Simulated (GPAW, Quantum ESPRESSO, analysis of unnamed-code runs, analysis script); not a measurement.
Entries from a set of simulations; values are calculated unless marked as measured.

### Where Ge_Ga puts its levels in GaN (F-43m) (GPAW)

The cell holds 54 atoms: 26 Ga, 27 N and 1 Ge. Its edges and angles: a = 9.536 Å, b = 9.536 Å, c = 9.536 Å, α = 60.0°, β = 60.0°, γ = 60.0°. It derives from GaN (space group F-43m). Nearest the centre at fractional (0.333, 0.667, 0.667): Ge35 at 0.00 Å, N30 at 1.87 Å, N34 at 1.87 Å, N18 at 1.87 Å, N36 at 1.88 Å, Ga29 at 3.18 Å, Ga17 at 3.18 Å, Ga47 at 3.18 Å.

```yaml
method: GPAW plane-wave PAW DFT, PBEsol; relaxation of all atoms of a defect supercell (and 4 further levels or steps)
program: GPAW 26.7.0 and analysis script
settings_of_one_run: k points one point (1/4, 1/4, 1/4), mode pw, nbands 117, convergence density: 1e-05, forces: 0.001, cutoff 550 eV, ecut scale 550, cell from relaxed with Quantum ESPRESSO at this level in an earlier run
cost: 4 runs, 54 min in all on 4 MPI ranks of Arm Neoverse V1, shared host (the runs of this entry)
notes: Of the steps between neighbouring charges, (+1/0) (2.87 eV) lies outside the gap. Where such a step puts a carrier into a host band, it costs more at these k-points than at the band edge (no band-filling term is applied), and its value means little; where the carrier stays bound, the too small gap or a large relaxation puts the step outside. Limits: PBEsol makes the gap too small and tends to spread out bound carriers; force components of up to 0.14 eV/Å remain in a run at the final settings.
gap_of_the_host: 1.77 eV
formation_energy_at_charge_plus_1_fermi_level_at_the_valence_top_the_exchanged_atoms_from_their_elements: -0.90 eV
```

With GPAW, Ge_Ga has no stable level inside the gap between charges 0 and +1 (the lowest state changes at (+1/0) 2.87 eV), in a gap of 1.77 eV. The largest correction, 0.277 eV at charge +1, is 0.232 eV from the point charge and 0.045 eV from the shift.

[Logs are printed without paths, hosts, clocks, repeated set-up lines and the standing remarks that a program may print on its own settings, such as how far it seeks lower states.]

[Hosts, paths, dates, database ids (printed as entryN), source tags and the programs' standing remarks are cut or masked in the printed files.]

[This study's Quantum ESPRESSO runs used version 7.5.]
